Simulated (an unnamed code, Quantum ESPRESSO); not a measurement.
# SnAs: heat capacity C_V against temperature, fitted and tested on a withheld row

The database entry behind the starting cell differs from later determinations by our own check (an axis about 0.7 % short against later determinations), so it need not match the best structure at ambient conditions.

System: SnAs, 1 Sn and 1 As in the cell, space group Fm-3m. Cell as run: a = 4.040, b = 4.040, c = 4.040 Å, angles 60.0, 60.0, 60.0°, 2 atoms.

Method: DFT PBEsol, scalar-relativistic, plane waves, GBRV ultrasoft pseudopotentials (Quantum ESPRESSO 7.5). Settings shared by all rows: cutoff 40 Ry, 12×12×12 k-mesh, Marzari-Vanderbilt occupations, smearing width 0.02 Ry, 4×4×4 q-mesh, acoustic sum rule “crystal”, DOS mesh 14×14×14. λ is 0.49 by Gaussian broadening on the dense mesh and 0.46 by the unnamed code's sums without a broadening; neither is converged in the meshes. QE GBRV and the unnamed code, PseudoDojo differ by 0.8 cm⁻¹ in the root mean square and by 1.4 cm⁻¹ at most, 0.9 % of the highest mode compared (acoustic modes at Γ left out; ph.x's values are those before the sum rule); the two use different potentials, and the cell was not relaxed for the second set. These are harmonic frequencies at zero temperature: anharmonic shifts and linewidths and thermal expansion are left out. The runs are without spin polarisation, although the cell has an odd electron count or an open d or f shell, so a magnetic state was not tested.

Harmonic thermodynamic functions per atom, summed over the density of states scaled to three modes an atom; melting is ignored.

Computed values, one withheld:

```
temperature (K)  heat capacity C_V (J/mol-atom/K)
              0                              0.00
             50                             11.74
            100                             20.03
            200                             23.55
            300                             24.31
            400                             24.58
            500                             24.71
            600                             24.78
            700                             24.82
            800                             24.85
            900                             24.87
           1000                                 ?
```

Choose a law, fit it, and give the withheld heat capacity C_V (temperature = 1000 K).

**Law.** At high temperature the harmonic heat capacity approaches 3R as C_V = 3R (1 − Θ²/20T² + b/T⁴), a parabola in 1/T², with Θ the second-moment Debye temperature. Only rows above 0.85 × 3R are used. In symbols, C_V = c0 + c1 w + c2 w², w = 10⁴/T², with heat capacity C_V in J/mol-atom/K.

**Fit.** Least squares on 8 rows gives c0 = 24.9395, c1 = -5.775 and c2 = 0.87119.

```csv
temperature (K),w,computed,fit,computed − fit
200,0.25,23.55,23.550,0.000
300,0.11111,24.31,24.309,0.001
400,0.0625,24.58,24.582,-0.002
500,0.04,24.71,24.710,0.000
600,0.027778,24.78,24.780,0.000
700,0.020408,24.82,24.822,-0.002
800,0.015625,24.85,24.849,0.001
900,0.012346,24.87,24.868,0.002
```

The intercept, 24.94, stands against 3R = 24.94 J/(mol K). From the linear term, Θ = √(−20 × 10⁴ c1 / c0) = 215 K.

**Prediction.** At temperature = 1000 K, w = 0.01, so the law predicts 24.882 J/mol-atom/K. The computed value is 24.88 J/mol-atom/K, within one unit of its last digit of the prediction. The row lies beyond the fitted rows, so this is an extrapolation. The miss is of the size of the rounding of the printed values.

Measured cost of this study's runs, whether or not they are used above (PBEsol, SnAs, 2 atoms, k-mesh 12×12×12, cutoff 40 Ry, q-mesh 4×4×4), on shared hosts:

| program | run | hardware | wall time |
| --- | --- | --- | --- |
| Quantum ESPRESSO's ph.x | phonons by linear response | 8 MPI ranks of Intel Xeon at 2.70GHz | 47 min |
| Quantum ESPRESSO's matdyn.x | phonon density of states, Eliashberg function | 1 thread of Intel Xeon at 2.70GHz | 30 s |

Each time is that of one step. Some steps read the files of earlier runs, which need not all be listed here.

[Host names and launcher messages were left out of these logs when they were recorded.]

[Logs are printed without paths, hosts, clocks, repeated set-up lines and the standing remarks that a program may print on its own settings, such as how far it seeks lower states.]

[Hosts, paths, dates, database ids (printed as entryN), source tags and the programs' standing remarks are cut or masked in the printed files.]
